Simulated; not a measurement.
**Te2Pt (P-3m1): phonon-mediated transition temperature**

Wanted: λ, ω_log and Tc of Te2Pt (P-3m1). The cell shown first is a relaxed one, from steps not shown here.

Method: DFT PBE, scalar-relativistic, plane waves, PseudoDojo norm-conserving pseudopotentials, in the first sound run; inputs show where later runs differ.

## 1. The cell after earlier relaxation steps

Symmetry: P-3m1, No. 164, trigonal system. The conventional cell has a = 4.091 Å, b = 4.091 Å, c = 5.340 Å, α = 90.00°, β = 90.00°, γ = 120.00°. Nearest to Te lie 3 Pt at 2.73 Å. Nearest to Pt lie 6 Te at 2.73 Å. Farther neighbours and most contacts between anions are not listed.

## 2. Coupling and resistivity: PseudoDojo files

The run that gives the couplings also evaluates McMillan's and Allen and Dynes's formulas and, where asked, the Eliashberg equations, over a range of μ*.

Input file input.yaml:

```yaml
crystal:
  lattice:
    - [4.0913567207, 0.0, 0.0]
    - [-2.0456783604, 3.5432188561, 0.0]
    - [0.0, 0.0, 5.3398633824]
  atoms:
    - { symbol: Te, position: [0.3333333333, 0.6666666667, 0.2547063343] }
    - { symbol: Te, position: [0.6666666667, 0.3333333333, 0.7452936657] }
    - { symbol: Pt, position: [0.0, 0.0, 0.0] }
kpoints:
  mp_grid: { grid: [9, 9, 6] }
hamiltonian:
  xc: pbe
  pseudopotentials: { kind: nc, accuracy: standard }
scf:
  occupations: { method: methfessel_paxton, width: 0.2 }
output:
  eigenvalues: true
phonons:
  method: dfpt
  qmesh: [3, 3, 2]
  temperatures: { t_max: 1000, t_step: 50 }
  qpath:
    path:
      - [[0.0, 0.0, 0.0], [0.5, 0.0, 0.0], [0.33333333, 0.33333333, 0.0], [0.0, 0.0, 0.0], [0.0, 0.0, 0.5], [0.5, 0.0, 0.5], [0.33333333, 0.33333333, 0.5], [0.0, 0.0, 0.5]]
      - [[0.5, 0.0, 0.5], [0.5, 0.0, 0.0]]
    npoints: 6
  electrical_resistivity:
    mesh: [12, 12, 8]
    temperatures: [20.0, 50.0, 80.0, 100.0, 150.0, 200.0, 273.0, 300.0, 400.0, 500.0, 600.0, 800.0]
  superconductivity: { mesh: [12, 12, 8], eliashberg_equations: false }
```

Command:

```bash
$ dft run input.yaml --threads 16 --pin off --max-ram 92160MiB --backend cuda --events-out ev --progress --plain --runs-dir out --max-vram 78GiB
```

Numbers of over 12 decimals in the logs are rounded to 6 here.

The log of the run:

```text
Warning: phonons: the dynamical matrix that this run interpolates holds no multipole term above the dipole-dipole one, and a site of this crystal is no centre of inversion, so its interpolated transverse optical and acoustic branches and sound speeds can stay off near Gamma, and the density of states and the thermodynamics with them. What a run solves at a wave vector of phonons.qpoints, Gamma apart, where the deck admits one, is free of this, and under fd what a larger phonons.supercell samples
Engine: dft, aarch64-unknown-linux-gnu
Pseudopotentials: kind: nc
Pseudopotential: Te, nc, valence charge 16, recommended cutoff 1120 eV (normal), Te.nc.paw (PseudoDojo's, or run here from an input of PseudoDojo's; its table is named by hamiltonian.pseudopotentials.accuracy)
Pseudopotential: Pt, nc, valence charge 18, recommended cutoff 1142.878222 eV (normal), Pt.nc.paw (PseudoDojo's, or run here from an input of PseudoDojo's; its table is named by hamiltonian.pseudopotentials.accuracy)
Functional definition: PBE
  parameter kappa = 0.804
  parameter beta = 0.066725
  exchange = pbe_x(kappa = kappa, mu = beta*pi^2/3)
  correlation = pbe_c(beta = beta)
[...]
Crystal: 3 atoms, lattice volume = 77.410 Å³
Basis set: ecut = 1142.878222 eV, 6857 PW (Γ), exchange–correlation on 96×96×120 points (8 copies of the dense FFT grid, shifted against one another)
Bands: 30, of which v1, the nominal top of the filled ones, is band 25 counted from 1 (24 counted from 0)
Symmetry: 12 space group operations
k-points: 62 of 486
Non-local potential: Te, projectors of the file, l = 0: 3, l = 1: 2, l = 2: 2, l = 3: 2
Non-local potential: Pt, projectors of the file, l = 0: 2, l = 1: 2, l = 2: 2, l = 3: 2
Initial density: superposition of atomic densities (chi_scale 0.1, normalization cell, long waves kept (reshape's long-wave potential 0.01 eV rms))
Initial wavefunctions: pseudopotential atomic-orbital guess
[...]
Functional: x = pbe(κ = 0.804, μ = 0.219515), c = pbe(β = 0.066725)
SCF iter   1: F=—  HF=-9258.481477 eV  |F-HF|=—  |Δ(HF+E_count)|=         —  Δρ=8.09e-2  dr2=6.17e0  ethr=3.10e-3  ⟨swp⟩=5.8  Hψ=7702  notcnv=0
preconditioner: auto → Kerker (q_TF=auto, 2.537 Å⁻¹)  [metal: Δε(μ)=0.046 eV  Ē_g=8.510 eV  σ=0.200 eV  W_gap=0.19  n_scr=22 (ndim 8)  ℏωp=19.8 eV  f_vac=0.010  D(μ)=0.75/eV (n_scr^D=2)]
SCF iter   2: F=—  HF=-9257.489887 eV  |F-HF|=—  |Δ(HF+E_count)|=   9.92e-1  S|Δr|=    0.00e0  Δρ=1.71e-2  dr2=1.16e-1  ethr=3.10e-3  ⟨swp⟩=3.0  Hψ=4402  notcnv=0
[...]
SCF iter  13: F=-9257.489026 eV  HF=-9257.489026 eV  |F-HF|=0.00e0  |Δ(HF+E_count)|=  9.09e-12  S|Δr|=    0.00e0  Δρ=5.72e-8  dr2=4.15e-12  ethr=1.00e-12  ⟨swp⟩=5.2  Hψ=9786  notcnv=0
SCF 1 converged in 13 iterations: F = -9257.489026 eV  dr2 = 4.15e-12
[...]
iter 1 solved again at ethr=1.68e-7 eV; its pass at ethr=3.10e-3 eV (dr2=8.42e-5 eV) is discarded
SCF iter   1: F=—  HF=-9257.487917 eV  |F-HF|=—  |Δ(HF+E_count)|=         —  Δρ=1.07e-6  dr2=4.05e-10  ethr=1.68e-7  ⟨swp⟩=3.0  Hψ=13380  notcnv=0
eigensolver tolerance schedule: the retry pair's looser diagonalisation over-reported the residual by 207957.17 of it (diagonalisation noise at an unbounded share of the residual, at the tolerance the schedule requests for it); recorded, not acted on — ethr = c·dr2/N_el stays at c = 1.0e-1
preconditioner: auto → LDOS  [metal: Δε(μ)=0.026 eV  Ē_g=8.718 eV  σ=0.200 eV  W_gap=0.11  n_scr=22 (ndim 8)  ℏωp=19.8 eV  f_vac=0.018  D(μ)=1.26/eV (n_scr^D=2)  β→1.0]
SCF iter   2: F=—  HF=-9257.489026 eV  |F-HF|=—  |Δ(HF+E_count)|=   1.11e-3  S|Δr|=    0.00e0  Δρ=1.05e-6  dr2=3.93e-10  ethr=1.00e-12  ⟨swp⟩=4.0  Hψ=6359  notcnv=0
[...]
SCF iter   6: F=-9257.489026 eV  HF=-9257.489026 eV  |F-HF|=7.28e-12  |Δ(HF+E_count)|=  9.09e-12  S|Δr|=    0.00e0  Δρ=7.87e-8  dr2=2.28e-12  ethr=1.00e-12  ⟨swp⟩=3.0  Hψ=5531  notcnv=0
SCF 2 converged in 6 iterations: F = -9257.489026 eV  dr2 = 2.28e-12
phonons: the bands overlap, so this run is a metal and interpolates without the dipole-dipole term. If the crystal is really an insulator or semiconductor, its LO-TO splitting is missing
[...]
NSCF: frozen V_eff on 62 k-points, pencils in batches of 32, up to order 120
[...]
NSCF: frozen V_eff on 62 k-points
[...]
SCF 3 converged in 13 iterations: F = -9257.489026 eV  dr2 = 4.12e-12
[...]
SCF converged after 13 iterations
[...]
Hall coefficient in a weak field at 50 K (a third of the trace): -6.878e-10 m³/C (as a tensor it moves by 17.7 % between the two finest meshes); by each state's relaxation time: -7.210e-10 m³/C; by a constant relaxation time: -7.144e-10 m³/C
  mean free path at 80 K (of a tensor a third of its trace): 49.3 nm by what each carries, 42.5 by the Fermi surface alone
  Hall coefficient in a weak field at 80 K (a third of the trace): -6.464e-10 m³/C (as a tensor it moves by 18.0 % between the two finest meshes); by each state's relaxation time: -6.725e-10 m³/C; by a constant relaxation time: -7.125e-10 m³/C
  mean free path at 100 K (of a tensor a third of its trace): 34.9 nm by what each carries, 30.5 by the Fermi surface alone
  Hall coefficient in a weak field at 100 K (a third of the trace): -6.361e-10 m³/C (as a tensor it moves by 17.7 % between the two finest meshes); by each state's relaxation time: -6.613e-10 m³/C; by a constant relaxation time: -7.112e-10 m³/C
  mean free path at 150 K (of a tensor a third of its trace): 20.7 nm by what each carries, 18.2 by the Fermi surface alone
  Hall coefficient in a weak field at 150 K (a third of the trace): -6.282e-10 m³/C (as a tensor it moves by 16.7 % between the two finest meshes); by each state's relaxation time: -6.531e-10 m³/C; by a constant relaxation time: -7.079e-10 m³/C
  mean free path at 200 K (of a tensor a third of its trace): 15.0 nm by what each carries, 13.2 by the Fermi surface alone
  Hall coefficient in a weak field at 200 K (a third of the trace): -6.254e-10 m³/C (as a tensor it moves by 15.4 % between the two finest meshes); by each state's relaxation time: -6.508e-10 m³/C; by a constant relaxation time: -7.036e-10 m³/C
  mean free path at 273 K (of a tensor a third of its trace): 11.0 nm by what each carries, 9.52 by the Fermi surface alone
  Hall coefficient in a weak field at 273 K (a third of the trace): -6.188e-10 m³/C (as a tensor it moves by 13.5 % between the two finest meshes); by each state's relaxation time: -6.456e-10 m³/C; by a constant relaxation time: -6.945e-10 m³/C
  mean free path at 300 K (of a tensor a third of its trace): 9.98 nm by what each carries, 8.65 by the Fermi surface alone
  Hall coefficient in a weak field at 300 K (a third of the trace): -6.152e-10 m³/C (as a tensor it moves by 12.9 % between the two finest meshes); by each state's relaxation time: -6.427e-10 m³/C; by a constant relaxation time: -6.902e-10 m³/C
  mean free path at 400 K (of a tensor a third of its trace): 7.60 nm by what each carries, 6.49 by the Fermi surface alone
  Hall coefficient in a weak field at 400 K (a third of the trace): -5.955e-10 m³/C (as a tensor it moves by 11.6 % between the two finest meshes); by each state's relaxation time: -6.252e-10 m³/C; by a constant relaxation time: -6.707e-10 m³/C
  mean free path at 500 K (of a tensor a third of its trace): 6.21 nm by what each carries, 5.22 by the Fermi surface alone
  Hall coefficient in a weak field at 500 K (a third of the trace): -5.672e-10 m³/C (as a tensor it moves by 11.6 % between the two finest meshes); by each state's relaxation time: -5.993e-10 m³/C; by a constant relaxation time: -6.462e-10 m³/C
  mean free path at 600 K (of a tensor a third of its trace): 5.32 nm by what each carries, 4.39 by the Fermi surface alone
  Hall coefficient in a weak field at 600 K (a third of the trace): -5.327e-10 m³/C (as a tensor it moves by 13.0 % between the two finest meshes); by each state's relaxation time: -5.671e-10 m³/C; by a constant relaxation time: -6.183e-10 m³/C
  mean free path at 800 K (of a tensor a third of its trace): 4.24 nm by what each carries, 3.37 by the Fermi surface alone
  Hall coefficient in a weak field at 800 K (a third of the trace): -4.558e-10 m³/C (as a tensor it moves by 19.0 % between the two finest meshes); by each state's relaxation time: -4.950e-10 m³/C; by a constant relaxation time: -5.570e-10 m³/C
  the resistivity times a path that all electrons share, by the Fermi surface of the deck's mesh alone (a third of the trace): 1.920e-15 Ω·m²
  not converged in the mesh (λ; λ_tr; the resistivity at 20 K by 39.07 %; the resistivity at 50 K by 44.89 %; the resistivity at 80 K by 45.88 %; the resistivity at 100 K by 45.92 %; the resistivity at 150 K by 45.68 %; the resistivity at 200 K by 45.34 %; the resistivity at 273 K by 44.81 %; the resistivity at 300 K by 44.62 %; the resistivity at 400 K by 43.94 %; the resistivity at 500 K by 43.28 %; the resistivity [...]
  vibrations of 18 cells: unjudged by the run; compare a larger repeat
  the changes of the potential over all sites missed a rigid shift's by 0.00 % (the site terms' by 0.00 %)
  at the force constants' own smearing the fine mesh and the k-points of their solves give squared frequencies that differ by 6.6 % of the larger at the most, at (0, 0, -0.5)
--- Superconductivity: potentials and phonons of a 3×3×2 supercell ---
  pairing by harmonic phonons, in the closed forms alone; spin fluctuations are left out, and so is spin–orbit coupling
           mesh         λ    ħω_log (meV)  μ* declared at (meV)
        12×12×8    0.3402          11.074               13.025
          6×6×4    0.2556          10.816               12.985
  λ by the species' shares of the modes' patterns: Te 0.2368, Pt 0.1035
  transition temperature on the deck's mesh (K), isotropic and anisotropic, restricted to the Fermi surface (FSR) and over the full bandwidth (FBW), and the last with the density of states resolved in a narrower window:
        μ*   McMillan   Allen–Dynes      iso. FSR      iso. FBW    aniso. FSR    aniso. FBW  narrow window
      0.08      0.349         0.353             -             -             -             -              -
      0.10      0.185         0.187             -             -             -             -              -
      0.12      0.084         0.085             -             -             -             -              -
      0.13      0.052         0.053             -             -             -             -              -
      0.14      0.030         0.031             -             -             -             -              -
      0.16      0.008         0.008             -             -             -             -              -
      0.20      0.000         0.000             -             -             -             -              -
  not judged without the Eliashberg equations: between neighbouring meshes, the two finest first, λ moves by 24.88 %
  vibrations of 18 cells: unjudged by the run; compare a larger repeat
  the changes of the potential over all sites missed a rigid shift's by 0.00 % (the site terms' by 0.00 %)
  at the force constants' own smearing the fine mesh and the k-points of their solves give squared frequencies that differ by 6.6 % of the larger at the most, at (0, 0, -0.5)
```

Run time: 48 s. Hardware: 1 × NVIDIA GB200 with 16 threads of Arm Neoverse V2, shared host; peak memory 5 GiB.

Numbers from this step:

```yaml
volume_per_atom: 25.80 Å³/atom
metallic_on_mesh: yes
gap_on_the_k_mesh: 0 eV
zero_point_energy: 0.06433 eV/cell
share_of_imaginary_modes_in_the_plain_interpolation_between_solved_wavevectors: 0
highest_frequency_solved_or_plainly_interpolated: 167 cm⁻¹
debye_temperature_second_moment: 226 K
resistivity_at_300_k: 22.21 μΩ cm, mean of the axes
coupling_constant_lambda: 0.3402
density_of_states_at_the_fermi_level: 0.6323 states/eV a spin and cell
log_mean_phonon_energy_omega_log: 11.07 meV
transport_coupling_constant_lambda_tr: 0.3629, 0.3629, 0.3524 (xx, yy, zz)
drude_plasma_energy: 4.337, 4.337, 4.121 eV (xx, yy, zz)
resistivity_times_mean_free_path: 18.71, 18.71, 20.19 × 10⁻¹⁶ Ω m² (xx, yy, zz)
second_moment_phonon_energy_omega: 13.03 meV
```

An empty cell: under 1 mK by a formula, or no transition down to the floor of the Eliashberg search. Transition temperatures:

| μ* | McMillan Tc (K) | Allen–Dynes Tc (K) |
| --- | --- | --- |
| 0.08 | 0.349 | 0.353 |
| 0.1 | 0.185 | 0.187 |
| 0.12 | 0.084 | 0.0849 |
| 0.13 | 0.0523 | 0.0529 |
| 0.14 | 0.0305 | 0.0308 |
| 0.16 | 0.0079 | 0.00797 |
| 0.2 | - | - |

## 3. Coupling and resistivity: finite displacements

Finite displacements in a supercell are the other road to force constants and couplings; here with the base functional.

This step: DFT PBE, scalar-relativistic, plane waves, PAW; PAW set soft_1.

Input file input.yaml:

```yaml
crystal:
  lattice:
    - [4.0915268624, 0.0, 0.0]
    - [-2.0457634312, 3.5433662031, 0.0]
    - [0.0, 0.0, 5.3537295375]
  atoms:
    - { symbol: Te, position: [0.3333333333, 0.6666666667, 0.2542326741] }
    - { symbol: Te, position: [0.6666666667, 0.3333333333, 0.7457673259] }
    - { symbol: Pt, position: [0.0, 0.0, 0.0] }
kpoints:
  mp_grid: { grid: [9, 9, 6] }
hamiltonian:
  xc: pbe
  pseudopotentials: { kind: paw, paw: { folder: soft_1 } }
scf:
  occupations: { method: methfessel_paxton, width: 0.2 }
output:
  eigenvalues: true
phonons:
  method: fd
  supercell: [3, 3, 2]
  temperatures: { t_max: 1000, t_step: 50 }
  qpath:
    path:
      - [[0.0, 0.0, 0.0], [0.5, 0.0, 0.0], [0.33333333, 0.33333333, 0.0], [0.0, 0.0, 0.0], [0.0, 0.0, 0.5], [0.5, 0.0, 0.5], [0.33333333, 0.33333333, 0.5], [0.0, 0.0, 0.5]]
      - [[0.5, 0.0, 0.5], [0.5, 0.0, 0.0]]
    npoints: 6
  electrical_resistivity:
    mesh: [12, 12, 8]
    temperatures: [20.0, 50.0, 80.0, 100.0, 150.0, 200.0, 273.0, 300.0, 400.0, 500.0, 600.0, 800.0]
  superconductivity: { mesh: [12, 12, 8], eliashberg_equations: false }
```

The log of the run:

```text
[...]
Crystal: 54 atoms, lattice volume = 1397.109 Å³
Basis set: ecut = 420 eV, 27281 PW (Γ), exchange–correlation on 180×180×144 points (8 copies of the dense FFT grid, shifted against one another)
Bands: 540, of which v1, the nominal top of the filled ones, is band 450 counted from 1 (449 counted from 0)
Symmetry: 216 space group operations
k-points: 7 of 27
[...]
SCF iter   1: F=—  HF=-476747.750389 eV  |F-HF|=—  |Δ(HF+E_count)|=         —  Δρ=3.48e-8  dr2=1.70e-11  ethr=1.00e-12  ⟨swp⟩=3.0  Hψ=9468  notcnv=0
[...]
SCF iter   2: F=-476747.750389 eV  HF=-476747.750389 eV  |F-HF|=1.16e-10  |Δ(HF+E_count)|=  1.75e-10  S|Δr|=    0.00e0  Δρ=2.02e-8  dr2=5.94e-12  ethr=1.00e-12  ⟨swp⟩=3.0  Hψ=10000  notcnv=0
SCF 1 converged in 2 iterations: F = -476747.750389 eV  dr2 = 5.94e-12
[...]
Crystal: 3 atoms, lattice volume = 77.617 Å³
Basis set: ecut = 420 eV, 1553 PW (Γ), exchange–correlation on 60×60×72 points (8 copies of the dense FFT grid, shifted against one another)
Bands: 30, of which v1, the nominal top of the filled ones, is band 25 counted from 1 (24 counted from 0)
Symmetry: 12 space group operations
k-points: 62 of 486
[...]
SCF iter   2: F=-26485.986133 eV  HF=-26485.986133 eV  |F-HF|=1.85e-8  |Δ(HF+E_count)|=   1.54e-5  S|Δr|=    0.00e0  Δρ=4.75e-6  dr2=1.10e-8  ethr=7.83e-12  ⟨swp⟩=8.7  Hψ=9517  notcnv=0
SCF 2 converged in 2 iterations: F = -26485.986133 eV  dr2 = 1.10e-8
[...]
SCF 3 converged in 8 iterations: F = -476747.750355 eV  dr2 = 1.44e-12
[...]
SCF 4 converged in 7 iterations: F = -476747.750368 eV  dr2 = 5.34e-12
[...]
SCF 5 converged in 5 iterations: F = -476747.750367 eV  dr2 = 1.37e-12
[...]
SCF 6 converged in 11 iterations: F = -26485.986133 eV  dr2 = 5.00e-13
[...]
SCF converged after 2 iterations
[...]
vibrations of 18 cells: unjudged by the run; compare a larger repeat
[...]
--- Superconductivity: potentials and phonons of a 3×3×2 supercell ---
[...]
mesh         λ    ħω_log (meV)  μ* declared at (meV)
        12×12×8    0.3421          11.024               13.002
          6×6×4    0.2576          10.722               12.936
  λ by the species' shares of the modes' patterns: Te 0.2378, Pt 0.1043
[...]
0.08      0.359         0.364             -             -             -             -              -
      0.10      0.192         0.194             -             -             -             -              -
      0.12      0.088         0.089             -             -             -             -              -
      0.13      0.055         0.056             -             -             -             -              -
      0.14      0.032         0.033             -             -             -             -              -
      0.16      0.009         0.009             -             -             -             -              -
      0.20      0.000         0.000             -             -             -             -              -
[...]
vibrations of 18 cells: unjudged by the run; compare a larger repeat
[...]
```

It took 33 s on 1 × NVIDIA GB200 with 16 threads; peak memory 5.2 GiB.

Numbers from this step:

- volume per atom: 25.87 Å³/atom
- zero point energy: 0.06423 eV/cell
- highest frequency, solved or plainly interpolated: 166.7 cm⁻¹
- resistivity at 300 K: 22.73 μΩ cm, mean of the axes
- coupling constant λ: 0.3421
- density of states at the Fermi level: 0.6303 states/eV a spin and cell
- log mean phonon energy ħω_log: 11.02 meV
- transport coupling constant λ_tr: 0.3648, 0.3648, 0.3546 (xx, yy, zz)
- Drude plasma energy: 4.3, 4.3, 4.091 eV (xx, yy, zz)
- resistivity times mean free path: 18.92, 18.92, 20.39 × 10⁻¹⁶ Ω m² (xx, yy, zz)
- second-moment phonon energy ħω₂: 13.00 meV

An empty cell: under 1 mK by a formula, or no transition down to the floor of the Eliashberg search. Transition temperatures:

| μ* | McMillan Tc (K) | Allen–Dynes Tc (K) |
| --- | --- | --- |
| 0.08 | 0.359 | 0.364 |
| 0.1 | 0.192 | 0.194 |
| 0.12 | 0.0881 | 0.0891 |
| 0.13 | 0.0553 | 0.0559 |
| 0.14 | 0.0325 | 0.0328 |
| 0.16 | 0.00863 | 0.00871 |
| 0.2 | - | - |

(Part 1 of 2 ends here.)

[Logs are printed without paths, hosts, clocks, repeated set-up lines and the standing remarks that a program may print on its own settings, such as how far it seeks lower states.]

[Hosts, paths, dates, database ids (printed as entryN), source tags and the programs' standing remarks are cut or masked in the printed files.]
